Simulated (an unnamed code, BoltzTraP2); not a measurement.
**YbI2: band edges, effective masses and transport**

How do electrons and holes move in YbI2? Find the band edges, their curvature and the transport coefficients against doping.

Method: DFT PBEsol, scalar-relativistic, plane waves, PAW, in the unnamed code.

### 1. The starting structure

The structure is trigonal, space group P-3m1 (No. 164). The conventional cell has a = 4.496 Å, b = 4.496 Å, c = 7.697 Å, α = 90.00°, β = 90.00°, γ = 120.00°. Nearest to Yb lie 6 I at 3.15 Å. Nearest to I lie 3 Yb at 3.15 Å. Farther neighbours and most contacts between anions are not listed.

As a file:

```cif
data_structure
_symmetry_space_group_name_H-M 'P-3m1'
_symmetry_Int_Tables_number 164
_cell_length_a 4.4957
_cell_length_b 4.4957
_cell_length_c 7.6970
_cell_angle_alpha 90.000
_cell_angle_beta 90.000
_cell_angle_gamma 120.000
_cell_volume 134.73
loop_
_atom_site_label
_atom_site_type_symbol
_atom_site_symmetry_multiplicity
_atom_site_Wyckoff_symbol
_atom_site_fract_x
_atom_site_fract_y
_atom_site_fract_z
_atom_site_occupancy
Yb1 Yb 1 a 0.00000 0.00000 0.00000 1
I1 I 2 d 0.33333 0.66667 0.76912 1
```

### 2. A first look on a coarse mesh

A cheap first run: it tells metal from semiconductor and sets the mesh and the occupations of what follows.

input.yaml

```yaml
crystal:
  lattice:
    - [4.495698, 0.0, 0.0]
    - [-2.247849, 3.893389, 0.0]
    - [0.0, 0.0, 7.697032]
  atoms:
    - { symbol: Yb, position: [0.0, 0.0, 0.0] }
    - { symbol: I, position: [0.333333, 0.666667, 0.769119] }
    - { symbol: I, position: [0.666667, 0.333333, 0.230881] }
kpoints:
  mp_grid: { grid: [6, 6, 4] }
hamiltonian:
  xc: pbesol
scf:
  occupations: { method: gaussian, width: 0.1 }
output:
  forces: true
  stress: true
  eigenvalues: true
```

Run with:

```console
$ dft run input.yaml --threads 2 --pin off --max-ram 5120MiB --backend cpu --events-out ev --progress --plain --runs-dir out
```

Numbers of over 12 decimals in the logs are rounded to 6 here.

What it wrote:

```text
Warning: the atoms were moved onto the symmetric positions of the space group found under crystal.symmetry.tolerance 1.0e-5 (fractional; no operation is sought that the atoms, as they stand in a round, miss by more than twice it, and no atom is moved by as much as it), and the run uses the moved positions. Before a round's move an operation carried an atom to 4.50e-6 Å from where it should land, the largest such dist [...]
Engine: dft, x86_64-unknown-linux-gnu
Pseudopotentials: kind: paw
Pseudopotential: Yb, paw, valence charge 24, recommended cutoff 420 eV (normal), Yb.paw
Pseudopotential: I, paw, valence charge 17, recommended cutoff 420 eV (normal), I.paw
Functional definition: PBEsol
  exchange = pbesol_x
  correlation = pbesol_c
Crystal: 3 atoms, lattice volume = 134.725 Å³
Basis set: ecut = 420 eV, 2623 PW (Γ), exchange–correlation on 64×64×108 points (8 copies of the dense FFT grid, shifted against one another)
Bands: 35, of which v1, the nominal top of the filled ones, is band 29 counted from 1 (28 counted from 0)
Symmetry: 12 space group operations
Space group: P-3m1 (ITA 164), of the structure as read, at distance tolerance 5.1e-5 Å
k-points: 24 of 144
Non-local potential: Yb, projectors of the file, l = 0: 3, l = 1: 2, l = 2: 2, l = 3: 3
Non-local potential: I, projectors of the file, l = 0: 2, l = 1: 2, l = 2: 2, l = 3: 2
PAW form: soft (Blöchl's): semilocal exchange-correlation on the pseudo side does not see the compensation charge
PAW frozen core: Yb, regenerated for the run's functional, and the local potential with it (the file was generated under x = pbe(κ = 0.804, μ = 0.219515), c = pbe(β = 0.066725))
PAW frozen core: I, regenerated for the run's functional, and the local potential with it (the file was generated under x = pbe(κ = 0.804, μ = 0.219515), c = pbe(β = 0.066725))
PAW one-centre angular grid: Yb, 590 points (default); XC on 64 Gauss nodes
PAW one-centre angular grid: I, 590 points (default); XC on 64 Gauss nodes
Initial density: superposition of atomic densities (neutral atoms: chi_scale 0, normalization atom), corrected by the library's trained network
Initial wavefunctions: pseudopotential atomic-orbital guess
Functional: x = pbesol(κ = 0.804, μ = 0.123457), c = pbesol(β = 0.046)
SCF iter   1: F=—  HF=-28545.552117 eV  |F-HF|=—  |Δ(HF+E_count)|=         —  Δρ=2.10e-3  dr2=9.58e-3  ethr=1.77e-3  ⟨swp⟩=6.2  Hψ=3572  notcnv=0
preconditioner: auto → Resta (q_TF=auto, 2.371 Å⁻¹)  ε∞=8.4  [insulator: Δε(μ)=0.914 eV  Ē_g=6.459 eV  σ=0.100 eV  W_gap=1.00  n_scr=34 (ndim 8)  ℏωp=17.5 eV  f_vac=0.245  D(μ)=0.00/eV (n_scr^D=0)  ε∞_Penn≈8.4]
SCF iter   2: F=—  HF=-28545.542922 eV  |F-HF|=—  |Δ(HF+E_count)|=   9.19e-3  Δρ=1.12e-3  dr2=3.28e-3  ethr=1.65e-5  ⟨swp⟩=2.4  Hψ=1772  notcnv=0
SCF iter   3: F=—  HF=-28545.542454 eV  |F-HF|=—  |Δ(HF+E_count)|=   4.68e-4  Δρ=1.56e-3  dr2=2.94e-3  ethr=5.66e-6  ⟨swp⟩=3.2  Hψ=1699  notcnv=0
automatic band count: iteration 3 solves 34 bands in place of 35: the levels show a gap, and the empty bands left out lie too high to hold charge; the band table lists the bands solved (type scf.n_extra_bands for more)
SCF iter   4: F=—  HF=-28545.541186 eV  |F-HF|=—  |Δ(HF+E_count)|=   1.27e-3  Δρ=5.03e-4  dr2=2.82e-4  ethr=5.06e-6  ⟨swp⟩=2.8  Hψ=1589  notcnv=0
SCF iter   5: F=—  HF=-28545.541175 eV  |F-HF|=—  |Δ(HF+E_count)|=   1.17e-5  Δρ=1.63e-4  dr2=5.04e-5  ethr=4.86e-7  ⟨swp⟩=2.7  Hψ=1495  notcnv=0
SCF iter   6: F=—  HF=-28545.541194 eV  |F-HF|=—  |Δ(HF+E_count)|=   1.95e-5  Δρ=4.75e-5  dr2=5.07e-6  ethr=8.69e-8  ⟨swp⟩=2.0  Hψ=964  notcnv=0
SCF iter   7: F=—  HF=-28545.541196 eV  |F-HF|=—  |Δ(HF+E_count)|=   2.06e-6  Δρ=1.98e-5  dr2=8.40e-7  ethr=8.74e-9  ⟨swp⟩=2.0  Hψ=1501  notcnv=0
SCF iter   8: F=—  HF=-28545.541197 eV  |F-HF|=—  |Δ(HF+E_count)|=   6.73e-7  Δρ=8.63e-6  dr2=1.20e-7  ethr=1.45e-9  ⟨swp⟩=2.2  Hψ=1472  notcnv=0
SCF iter   9: F=-28545.541197 eV  HF=-28545.541197 eV  |F-HF|=2.55e-8  |Δ(HF+E_count)|=   1.70e-8  Δρ=3.89e-6  dr2=3.02e-8  ethr=1.72e-10  ⟨swp⟩=9.7  Hψ=4393  notcnv=0
SCF 1 converged in 9 iterations: F = -28545.541197 eV  dr2 = 3.02e-8
  greatest PAW one-centre occupation: 0.999 electrons in one spin orbital (limit 2), on the I atom at site 2 (counted from 0), in its partial waves of l = 2
SCF converged after 9 iterations
Free energy (F): -28545.541197 eV
Harris-Foulkes:  -28545.541197 eV  (|F-HF|=2.55e-8)
Internal energy: -28545.541197 eV  (E = F + TS)
E sigma→0 (E₀):  -28545.541197 eV
Fermi energy:    7.330756 eV
--- Per-component energies (eV) ---
  E_band       = -876.951276
  E_kinetic    = 729.529285
  E_local      = -12930.421337  (includes V_loc(G=0)·N_el)
  E_nonlocal   = 390.502711
  E_hartree    = 6061.609144
  E_xc         = -414.183159
  E_vxc        = -456.722731  (∫ρ·V_xc dr)
  E_paw        = -16718.339471  (= ΣΔE_a)
  E_vpaw       = -733.054300  (= ΣTr[D̂ρ^β])
  E_aug_tail   = 0.000033  (compensation charges beyond the density's cutoff)
  E_ewald      = -5666.191882
  E_core_change = 1.953478  (= ΣΔE_core)
  E_smearing   = -0.000000  (= −TS)
  E_closure    = 0.000000  (closes the sum)
  Σ components = -28545.541197   (vs F -28545.541197, Δ=0.00e0)
--- Forces (eV/Å), atoms counted from 1 ---
  atom   1  Yb     0.00000000    -0.00000000     0.00000000
  atom   2  I      0.00000000    -0.00000000     0.18943977
  atom   3  I     -0.00000000     0.00000000    -0.18943977
  max |Σ_I F_I| component: 2.78e-17 eV/Å
--- Stress (GPa, compression-positive) ---
       -1.383826      -0.000000       0.000000
        0.000000      -1.383826       0.000000
        0.000000       0.000000      -0.999587
  P = ⅓ Tr σ = -1.2557 GPa (-12.557 kbar)
--- Band table (eV; the first three rows and the last of 24) ---
  k-point 0: bands = [... 25 lower, 6.8269, 6.8858, 6.8893, 6.8893, 7.9475, 9.0052, 9.0052, 9.0772, ... 1 higher]
  k-point 1: bands = [... 25 lower, 6.8270, 6.8726, 6.8878, 6.8878, 8.2224, 8.9904, 8.9904, 9.2227, ... 1 higher]
  k-point 2: bands = [... 25 lower, 6.8269, 6.8653, 6.8864, 6.8864, 8.3902, 8.9758, 8.9758, 9.4761, ... 1 higher]
  k-point 23: bands = [... 25 lower, 6.8009, 6.8141, 6.8141, 6.8195, 9.3923, 9.3923, 9.3959, 10.6342, ... 1 higher]
```

It took 2 s on 2 threads of Intel Xeon 6975P-C (Granite Rapids), shared host; peak memory 0.49 GiB; 3.8 s of CPU time.

Numbers from this step:

```yaml
free_energy: -28545.5412 eV
pressure: -1.256 GPa
energy_per_atom: -9515.1804 eV
volume_per_atom: 44.91 Å³
vbm_k: 0, 0, 0
cbm_k: 0, -0.5, 0
gap_on_the_ground_state_mesh: 0.8659 eV
direct_gap_on_the_ground_state_mesh: 0.8985 eV
```

Force by atom:

| atom | x (eV/Å) | y (eV/Å) | z (eV/Å) | size |
| --- | --- | --- | --- | --- |
| Yb1 | 0.000 | 0.000 | 0.000 | 0.000 |
| I2 | 0.000 | 0.000 | 0.189 | 0.189 |
| I3 | 0.000 | 0.000 | -0.189 | 0.189 |

The cell starts stretched (-1.3 GPa), and the mesh shows a gap of 0.87 eV.

### 3. Relaxing the structure

Band edges move by tens of meV for each per cent of volume, so cell and ions are relaxed before anything is read from the bands.

input.yaml, the sections that differ from step 2:

```yaml
kpoints:
  mp_grid: { grid: [9, 9, 4] }
scf:
  occupations: { method: gaussian, width: 0.02 }
relax:
  adjacent_minimum: "off"
  f_tol: 0.005
  max_steps: 80
  cell: { stress_tol: 0.05 }
# crystal, hamiltonian, output: as in step 2
```

What it wrote:

```text
[...]
Crystal: 3 atoms, lattice volume = 134.725 Å³
Basis set: ecut = 420 eV, 2623 PW (Γ), exchange–correlation on 64×64×108 points (8 copies of the dense FFT grid, shifted against one another)
Bands: 35, of which v1, the nominal top of the filled ones, is band 29 counted from 1 (28 counted from 0)
Symmetry: 12 space group operations
[...]
k-points: 43 of 324
[...]
SCF iter   1: F=—  HF=-28545.552809 eV  |F-HF|=—  |Δ(HF+E_count)|=         —  Δρ=2.09e-3  dr2=9.63e-3  ethr=1.77e-3  ⟨swp⟩=7.1  Hψ=6613  notcnv=0
[...]
SCF iter   9: F=-28545.541961 eV  HF=-28545.541961 eV  |F-HF|=2.53e-8  |Δ(HF+E_count)|=   1.32e-8  Δρ=4.79e-6  dr2=3.84e-8  ethr=1.72e-10  ⟨swp⟩=11.8  Hψ=7933  notcnv=0
SCF 1 converged in 9 iterations: F = -28545.541961 eV  dr2 = 3.84e-8
[...]
relax step   1: F+E_penalty+E_count = -28545.54196111 eV  Δ(F+E_penalty+E_count) = +0.000e0 eV  max|allowed force component| = 1.900e-1 eV/Å  Δτ_max = 0.0000 Å  P = -1.262 GPa  Ω = 134.725 Å³  (9 SCF iters, dr2 threshold 1.00e-7 eV, accepted)
Crystal: 3 atoms, lattice volume = 129.487 Å³
Basis set: ecut = 420 eV, 2527 PW (Γ), exchange–correlation on 64×64×108 points (8 copies of the dense FFT grid, shifted against one another)
[...]
iter 1 solved again at ethr=2.07e-5 eV; its pass at ethr=3.10e-3 eV (dr2=1.20e-2 eV) is discarded
[...]
SCF iter  10: F=-28545.574093 eV  HF=-28545.574093 eV  |F-HF|=3.12e-8  |Δ(HF+E_count)|=   1.92e-7  Δρ=4.92e-6  dr2=3.77e-8  ethr=5.17e-10  ⟨swp⟩=9.1  Hψ=8137  notcnv=0
SCF 2 converged in 10 iterations: F = -28545.574093 eV  dr2 = 3.77e-8
relax step   2: F+E_penalty+E_count = -28545.57409326 eV  Δ(F+E_penalty+E_count) = -3.213e-2 eV  max|allowed force component| = 7.869e-3 eV/Å  Δτ_max = 0.0095 Å  P = -0.376 GPa  Ω = 129.487 Å³  energy of the carried Pulay correction = +1.068e-3 eV  (10 SCF iters, dr2 threshold 3.00e-7 eV, accepted)
Crystal: 3 atoms, lattice volume = 123.020 Å³
Basis set: ecut = 420 eV, 2431 PW (Γ), exchange–correlation on 64×64×108 points (8 copies of the dense FFT grid, shifted against one another)
[...]
SCF iter   9: F=-28545.583538 eV  HF=-28545.583538 eV  |F-HF|=1.27e-8  |Δ(HF+E_count)|=   2.61e-7  Δρ=3.79e-6  dr2=2.88e-8  ethr=5.17e-10  ⟨swp⟩=6.5  Hψ=9218  notcnv=0
SCF 3 converged in 9 iterations: F = -28545.583538 eV  dr2 = 2.88e-8
relax step   3: F+E_penalty+E_count = -28545.58353811 eV  Δ(F+E_penalty+E_count) = -9.445e-3 eV  max|allowed force component| = 2.376e-3 eV/Å  Δτ_max = 0.0620 Å  P = +0.024 GPa  Ω = 123.020 Å³  energy of the carried Pulay correction = +2.489e-3 eV  (9 SCF iters, dr2 threshold 3.00e-7 eV, accepted)
[...]
relax step   4: F+E_penalty+E_count = -28545.58485151 eV  Δ(F+E_penalty+E_count) = -1.313e-3 eV  max|allowed force component| = 7.519e-3 eV/Å  Δτ_max = 0.0034 Å  P = -0.016 GPa  Ω = 122.990 Å³  energy of the carried Pulay correction = +2.496e-3 eV  (6 SCF iters, dr2 threshold 1.20e-7 eV, accepted)
[...]
relax step   5: F+E_penalty+E_count = -28545.59102520 eV  Δ(F+E_penalty+E_count) = -6.174e-3 eV  max|allowed force component| = 2.300e-2 eV/Å  Δτ_max = 0.0618 Å  P = -0.068 GPa  Ω = 119.333 Å³  energy of the carried Pulay correction = +3.357e-3 eV  (8 SCF iters, dr2 threshold 9.18e-8 eV, accepted)
[...]
relax step   6: F+E_penalty+E_count = -28545.59223762 eV  Δ(F+E_penalty+E_count) = -1.212e-3 eV  max|allowed force component| = 9.164e-3 eV/Å  Δτ_max = 0.0363 Å  P = -0.010 GPa  Ω = 116.993 Å³  energy of the carried Pulay correction = +3.931e-3 eV  (9 SCF iters, dr2 threshold 3.30e-8 eV, accepted)
[...]
relax step   7: F+E_penalty+E_count = -28545.59257827 eV  Δ(F+E_penalty+E_count) = -3.406e-4 eV  max|allowed force component| = 4.874e-4 eV/Å  Δτ_max = 0.0022 Å  P = +0.002 GPa  Ω = 117.049 Å³  energy of the carried Pulay correction = +3.917e-3 eV  (7 SCF iters, dr2 threshold 2.24e-8 eV, accepted)
Basis set: ecut = 420 eV, 2297 PW (Γ), exchange–correlation on 60×60×96 points (8 copies of the dense FFT grid, shifted against one another)
[...]
SCF iter   1: F=—  HF=-28545.589733 eV  |F-HF|=—  |Δ(HF+E_count)|=         —  Δρ=1.17e-4  dr2=2.45e-6  ethr=2.08e-6  ⟨swp⟩=3.8  Hψ=10292  notcnv=0
eigensolver tolerance schedule: the retry pair's looser diagonalisation over-reported the residual by 491.44 of it (diagonalisation noise at 0.49 of the residual, at the tolerance the schedule requests for it); recorded, not acted on — ethr = c·dr2/N_el stays at c = 1.0e-1
[...]
SCF iter   2: F=—  HF=-28545.589737 eV  |F-HF|=—  |Δ(HF+E_count)|=   4.55e-6  Δρ=2.17e-4  dr2=4.22e-5  ethr=4.22e-9  ⟨swp⟩=3.0  Hψ=3920  notcnv=0
[...]
SCF iter   8: F=-28545.589729 eV  HF=-28545.589729 eV  |F-HF|=4.73e-11  |Δ(HF+E_count)|=  2.07e-10  Δρ=8.16e-8  dr2=2.25e-11  ethr=1.00e-12  ⟨swp⟩=6.0  Hψ=9124  notcnv=0
SCF 8 converged in 8 iterations: F = -28545.589729 eV  dr2 = 2.25e-11
relax step   8: F+E_penalty+E_count = -28545.58972898 eV  Δ(F+E_penalty+E_count) = +2.849e-3 eV  max|allowed force component| = 3.724e-4 eV/Å  Δτ_max = 0.0000 Å  P = -0.020 GPa  Ω = 117.049 Å³  stress off target by 2.53e-2 GPa  SCF on the basis re-selected at this cell (its energy is not comparable with the rows above)  (8 SCF iters)
basis re-selected at this cell: Δ(F+E_penalty+E_count) = +2.849e-3 eV, ΔP = -0.022 GPa vs the last step (what re-selecting the basis moved, of the pressure what is left beyond the Pulay correction that the steps carried, after the strain that the cell walked since its last selection, with what the two solves' SCF thresholds leave and, on support functions, any second-order correction that the steps lacked; it is no measure of the basis error at this ecutwfc). The dense FFT grid was sized anew with the basis: this SCF ran on 30×30×48 points, the steps before it on 32×32×54, so part of this shift can come from that change (see relax.cell in the input reference). [rest of the remark cut]
SCF converged after 8 iterations
Free energy (F): -28545.589729 eV
[...]
Internal energy: -28545.589729 eV  (E = F + TS)
E sigma→0 (E₀):  -28545.589729 eV
Fermi energy:    8.803531 eV
[...]
--- Forces (eV/Å), atoms counted from 1 ---
  atom   1  Yb     0.00000000    -0.00000000     0.00000000
  atom   2  I      0.00000000    -0.00000000    -0.00037236
  atom   3  I      0.00000000     0.00000000     0.00037236
  max |Σ_I F_I| component: 5.78e-19 eV/Å
--- Stress (GPa, compression-positive) ---
       -0.025335       0.000000      -0.000000
       -0.000000      -0.025335      -0.000000
       -0.000000      -0.000000      -0.008848
  P = ⅓ Tr σ = -0.0198 GPa (-0.198 kbar)
--- Band table (eV; the first three rows and the last of 43) ---
  k-point 0: bands = [... 25 lower, 8.3720, 8.4437, 8.4508, 8.4508, 9.7351, 10.5159, 10.5827, 10.5827, ... 2 higher]
  k-point 1: bands = [... 25 lower, 8.3720, 8.4201, 8.4461, 8.4461, 10.0478, 10.5481, 10.5481, 10.7873, ... 2 higher]
  k-point 2: bands = [... 25 lower, 8.3720, 8.4097, 8.4416, 8.4416, 10.0984, 10.5146, 10.5146, 11.2682, ... 2 higher]
  k-point 42: bands = [... 25 lower, 8.3374, 8.3572, 8.3572, 8.3640, 10.8486, 10.8486, 11.1045, 12.6732, ... 2 higher]
--- Relaxed structure (7 steps of the walk, 7 accepted, 1 SCFs on fresh bases) ---
  F+E_penalty+E_count = -28545.58972898 eV   max|allowed force component| = 3.724e-4 eV/Å   (the final SCF, on the basis selected at the relaxed cell)
  cell:  # Å, volume = 117.0494 Å³
    - [4.359523, 0, -3.5392306533146194e-17]
    - [-2.179761, 3.775457, 1.7696153266573094e-17]
    - [-6.059475182618938e-17, 0, 7.111493]
  atoms:
    - { symbol: Yb, position: [0, 0, 0] }
    - { symbol: I, position: [0.333333, 0.666667, 0.749397] }
    - { symbol: I, position: [0.666667, 0.333333, 0.250603] }
```

Wall time 27 s (2 threads); peak memory 0.57 GiB; 53 s of CPU time.

Relaxation path:

| step | energy less that of the first step (eV) | largest force component (eV/Å) | pressure (GPa) | volume (Å³) |
| --- | --- | --- | --- | --- |
| 1 | 0.0000 | 0.1900 | -1.26 | 134.73 |
| 2 | -0.0321 | 0.0079 | -0.38 | 129.49 |
| 3 | -0.0416 | 0.0024 | 0.02 | 123.02 |
| 4 | -0.0429 | 0.0075 | -0.02 | 122.99 |
| 5 | -0.0491 | 0.0230 | -0.07 | 119.33 |
| 6 | -0.0503 | 0.0092 | -0.01 | 116.99 |
| 7 | -0.0506 | 0.0005 | 0.00 | 117.05 |
| 8* | -0.0478 | 0.0004 | -0.02 | 117.05 |

Relaxation steps marked * repeat the geometry before them on a plane-wave basis chosen anew for their cell, so energy and pressure can jump there.

Forces are held to the 12 operations that the run works with; a distortion that breaks them can't arise in this run.

| conventional cell, symmetrised | before | after | change |
| --- | --- | --- | --- |
| a (Å) | 4.496 | 4.360 | -3.0 % |
| b (Å) | 4.496 | 4.360 | -3.0 % |
| c (Å) | 7.697 | 7.111 | -7.6 % |
| volume (Å³/atom) | 44.91 | 39.02 | -13.1 % |

The atoms that moved most (Å, as changes of fractional coordinates times the final cell):

| atom | dx | dy | dz | length |
| --- | --- | --- | --- | --- |
| I3 | 0.000 | 0.000 | 0.140 | 0.140 |
| I2 | 0.000 | 0.000 | -0.140 | 0.140 |

Final coordinates:

```xyz
3
Lattice="4.3595 0.0000 0.0000 -2.1798 3.7755 0.0000 0.0000 0.0000 7.1115" Properties=species:S:1:pos:R:3 pbc="T T T"
Yb    0.0000    0.0000    0.0000
I     0.0000    2.5170    5.3293
I     2.1798    1.2585    1.7822
```

Numbers from this step:

* free energy: -28545.5897 eV
* pressure: -0.01984 GPa
* energy per atom: -9515.1966 eV
* volume per atom: 39.02 Å³
* CBM k: 0, 0.4444, 0
* gap on the ground-state mesh: 0.7061 eV
* direct gap on the ground-state mesh: 0.7503 eV

The relaxation ends with a largest force component of 3.7e-4 eV/Å and a pressure of -0.02 GPa.

### 4. Relaxing the structure

This relaxation starts from the cell in which the run before ended, with a plane-wave basis chosen for that cell.

input.yaml, the sections that differ from step 3:

```yaml
crystal:
  lattice:
    - [4.3595227226, 0.0, 0.0]
    - [-2.1797613613, 3.7754574261, 0.0]
    - [0.0, 0.0, 7.1114929064]
  atoms:
    - { symbol: Yb, position: [0.0, 0.0, 0.0] }
    - { symbol: I, position: [0.3333333333, 0.6666666667, 0.74939678] }
    - { symbol: I, position: [0.6666666667, 0.3333333333, 0.25060322] }
output:
  forces: true
  stress: true
  eigenvalues: true
  write_density: true
  write_potential: true
  elf: true
  volumetric_format: npy
# kpoints, hamiltonian, scf, relax: as in step 3
```

What it wrote:

```text
[...]
Crystal: 3 atoms, lattice volume = 117.049 Å³
Basis set: ecut = 420 eV, 2297 PW (Γ), exchange–correlation on 60×60×96 points (8 copies of the dense FFT grid, shifted against one another)
Bands: 35, of which v1, the nominal top of the filled ones, is band 29 counted from 1 (28 counted from 0)
Symmetry: 12 space group operations
[...]
k-points: 43 of 324
[...]
--- Relaxed structure (1 steps of the walk, 1 accepted, 1 SCFs on fresh bases) ---
[...]
cell:  # Å, volume = 117.0494 Å³
    - [4.359523, 0.0, 0.0]
    - [-2.179761, 3.775457, 0.0]
    - [0.0, 0.0, 7.1114929064]
  atoms:
    - { symbol: Yb, position: [0.0, 0.0, 0.0] }
    - { symbol: I, position: [0.333333, 0.666667, 0.74939678] }
    - { symbol: I, position: [0.666667, 0.333333, 0.25060322] }
[key lines of the parts left out:]
SCF converged after 9 iterations
Free energy (F): -28545.589729 eV
Fermi energy:    8.803527 eV
P = ⅓ Tr σ = -0.0198 GPa (-0.198 kbar)
```

Wall time 6.4 s (2 threads); peak memory 0.55 GiB.

Little changed from the start: no atom moved by 0.005 Å and no cell edge by 0.1 %.

(Continued in part 2 of 3.)

[Launcher and loader lines and one remark on files are left out of these logs.]

[Logs are printed without paths, hosts, clocks, repeated set-up lines and the standing remarks that a program may print on its own settings, such as how far it seeks lower states.]

[Hosts, paths, dates, database ids (printed as entryN), source tags and the programs' standing remarks are cut or masked in the printed files.]
